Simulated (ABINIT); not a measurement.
# NbAgO3 (Pm-3m): G0W0 on several meshes in ABINIT, part 2 of 2

How does the mesh move the gap of NbAgO3 (Pm-3m)?

ABINIT 10.8.3.22 (patched build); LDA and many-body steps on it, plane waves. Known limits of the many-body steps: not at the basis limit; d shell near the gap, gap tends to lie low; no spin-orbit coupling; coarse k mesh.

So far. Step 4 (2×2×2): The gap on the mesh goes from 1.31 eV to 2.42 eV, a correction of +1.11 eV. Step 5 (Empty states on the mesh, 4×4×4 mesh, 74 bands): On this mesh the gap is 1.309 eV.

## 7. 4×4×4

This step: G0W0 on LDA, plane waves, norm-conserving pseudopotentials.

run.abi reads:

```
acell 3*1.0 Angstrom
rprim 
  4.023986000000 0.000000000000 0.000000000000
  0.000000000000 4.023986000000 0.000000000000
  0.000000000000 0.000000000000 4.023986000000
ntypat 3
znucl 41 47 8
natom 5
typat 1 2 3 3 3
xred 
  0.000000000000 0.000000000000 0.000000000000
  0.500000000000 0.500000000000 0.500000000000
  0.500000000000 0.000000000000 0.000000000000
  0.000000000000 0.500000000000 0.000000000000
  0.000000000000 0.000000000000 0.500000000000
pp_dirpath "pseudos"
pseudos "Nb.upf, Ag.upf, O.upf"
ecut 39
ngkpt 4 4 4
nshiftk 1
shiftk 0 0 0
kptopt 1
chksymbreak 0
istwfk *1
occopt 1
irdwfk 1
optdriver 4
nband 68
gwcalctyp 0
ecutsigx 39
symsigma 1
nkptgw 3
kptgw 
  0.5000000000 0.5000000000 0.0000000000
  0.5000000000 0.0000000000 0.0000000000
  0.0000000000 0.0000000000 0.0000000000
bdgw 
  23 27
  24 28
  23 28
ecuteps 4.2
irdscr 1
ppmodel 1
indata_prefix "in"
outdata_prefix "out"
tmpdata_prefix "tmp"
```

Launch:

```console
abinit run.abi > log
```

Numbers of over 12 decimals in the logs are rounded to 6 here.

The program printed:

```text
.Version 10.8.3.22 of ABINIT. v10.8.2 released Aug 2026.

 Symmetries : space group Pm -3 m (#221); Bravais cP (primitive cubic)
[... echo of the input left out ...]
== DATASET  1 ==================================================================
-   mpi_nproc: 1, omp_nthreads: -1 (-1 if OMP is not activated)

--- !DatasetInfo
iteration_state: {dtset: 1, }
dimensions: {natom: 5, nkpt: 10, mband: 68, nsppol: 1, nspinor: 1, nspden: 1, mpw: 5137, }
cutoff_energies: {ecut:  39.0, pawecutdg:  -1.0, }
electrons: {nelect:   5.00000000E+01, charge:   0.00000000E+00, occopt:   1.00000000E+00, tsmear:   1.00000000E-02, }

 SIGMA: Calculation of the GW corrections

 Based on a program developped by R.W. Godby, V. Olevano, G. Onida, and L. Reining.
 Incorporated in ABINIT by V. Olevano, G.-M. Rignanese, and M. Torrent.
.Using double precision arithmetic ; gwpc =  8

[... cell and pseudopotentials left out ...]
--------------------------------------------------------------------------------

 ==== K-mesh for the wavefunctions ====
 Number of points in the irreducible wedge :    10
[... list of points left out ...]
 Together with 48 symmetry operations and time-reversal symmetry
 yields    64 points in the full Brillouin Zone.

 ==== Q-mesh for screening function ====
 Number of points in the irreducible wedge :    10
[... list of points left out ...]
 Together with 48 symmetry operations and time-reversal symmetry
 yields    64 points in the full Brillouin Zone.

 vcoul_init : cutoff-mode = AUXILIARY_FUNCTION
 q-points for optical limit:   1
     1)      0.000010    0.000020    0.000030
 setmesh: FFT mesh size selected  =    45x   45x   45
          total number of points  =        91125

 Number of electrons calculated from density =   50.0000; Expected =   50.0000
[...]
number of plane-waves for wavefunctions          5137
 number of bands                                    68
 number of q-points in IBZ                          10
 number of frequencies                               2
 number of real frequencies                          1
 number of imag frequencies                          1

 matrix elements of self-energy operator (all in [eV])

 Perturbative Calculation

--- !SelfEnergy_ee
iteration_state: {dtset: 1, }
kpoint     : [   0.500,    0.500,    0.000, ]
spin       : 1
KS_gap     :    3.797
QP_gap     :    5.225
Delta_QP_KS:    1.428
data: !SigmaeeData |
     Band     E0 <VxcDFT>   SigX SigC(E0)      Z dSigC/dE  Sig(E)    E-E0       E
       23   5.202 -23.628 -29.681   5.478   0.792  -0.263 -24.084  -0.456   4.746
       24   5.202 -23.628 -29.681   5.478   0.792  -0.263 -24.084  -0.456   4.746
       25   5.828 -21.187 -26.327   5.371   0.764  -0.309 -21.010   0.176   6.004
[...]
--- !SelfEnergy_ee
iteration_state: {dtset: 1, }
kpoint     : [   0.500,    0.000,    0.000, ]
spin       : 1
KS_gap     :    1.513
QP_gap     :    3.137
Delta_QP_KS:    1.623
data: !SigmaeeData |
     Band     E0 <VxcDFT>   SigX SigC(E0)      Z dSigC/dE  Sig(E)    E-E0       E
[...]
--- !SelfEnergy_ee
iteration_state: {dtset: 1, }
kpoint     : [   0.000,    0.000,    0.000, ]
spin       : 1
KS_gap     :    2.559
QP_gap     :    3.704
Delta_QP_KS:    1.145
data: !SigmaeeData |
     Band     E0 <VxcDFT>   SigX SigC(E0)      Z dSigC/dE  Sig(E)    E-E0       E
[...]
27   7.287 -16.926 -11.527  -3.685   0.809  -0.237 -15.540   1.386   8.673
       28   7.287 -16.926 -11.527  -3.685   0.809  -0.237 -15.540   1.386   8.673

== END DATASET(S) ==============================================================
================================================================================

 -outvars: echo values of variables after computation  --------
           etotal      0.0000000000E+00
            nband          68
             nkpt          10
          spgroup         221
 [... the other variables as echoed above ...]

 Calculation completed.
```

The job ended after 39 s (1 MPI rank of Arm Neoverse V1, shared host; peak memory 0.55 GiB).

This step gave:

| Quantity | Value |
| --- | --- |
| G0W0 gap on the points computed | 2.584 eV |
| starting gap on the mesh | 1.309 eV |
| k of the valence top | 0.5, 0.5, 0 |
| k of the conduction bottom | 0.5, 0, 0 |
| Z at the valence top | 0.764 |
| Z at the conduction bottom | 0.81 |
| least direct G0W0 gap on the computed points | 3.137 eV |

Against G0W0 in ABINIT (2×2×2 mesh, 68 bands, screening to 114.3 eV, Godby-Needs plasmon pole), the gap moves by +0.163 eV.

## 8. Side by side

Times are wall times on 1 MPI rank of Arm Neoverse V1, shared host, good to a factor of about two. A run's time includes the screening step that it read.

```tsv
run	mesh	bands	screening cutoff (eV)	DFT gap (eV)	gap on the mesh (eV)	direct (eV)	ε∞ used	time
2×2×2	2×2×2	68	114.3	1.309	2.421	2.927	18.30	40 s
4×4×4	4×4×4	68	114.3	1.309	2.584	3.137	9.12	3.1 min
```

## 9. Results

```yaml
2x2x2: 2.421 eV
4x4x4: 2.584 eV
known_limits: not at the basis limit; d shell near the gap, gap tends to lie low; no spin-orbit coupling; coarse k mesh
```

**Reading.** 4×4×4: +0.163 eV against 2×2×2. Bands and cutoff are finite, so the gap is not at the basis limit. The miss can reach some tenths of an eV and take either sign; the mesh is an error of its own. In the G0W0 runs levels were corrected at 3 k points alone, so a gap called «on the mesh» is the least over those, and an edge elsewhere would be missed. The 2×2×2 mesh is coarse for this cell, which bears on the long-range parts of exchange and screening. This is the ideal cubic cell; many perovskites, halides above all, are cubic only on average, and local tilts or off-centring can widen the gap. A d shell, filled or nearly so, lies near the gap. One-shot GW converges very slowly in bands there, not always from below, and on a semilocal start the gap tends to come out low; starts rich in exact exchange can overshoot instead. The many-body steps are scalar-relativistic: spin-orbit coupling is not in them.

[Paths, hosts, dates, memory and timing lines, banners, echoed tables and standing remarks are left out of the program output.]

[Logs are printed without paths, hosts, clocks, repeated set-up lines and the standing remarks that a program may print on its own settings, such as how far it seeks lower states.]

[Runs of the session that timed out or met a known fault of the program may be left out.]

[Hosts, paths, dates, database ids (printed as entryN), source tags and the programs' standing remarks are cut or masked in the printed files.]

[G0W0 gaps are taken among the corrected bands and points alone; a level outside them can change the order at an edge.]

[Where the unnamed code stands beside ABINIT at settings called matched, ABINIT's density can come from a denser mesh and the files from another edition; pairs whose starting gaps differed by over 0.03 eV were left out, so agreement reads better than it is.]
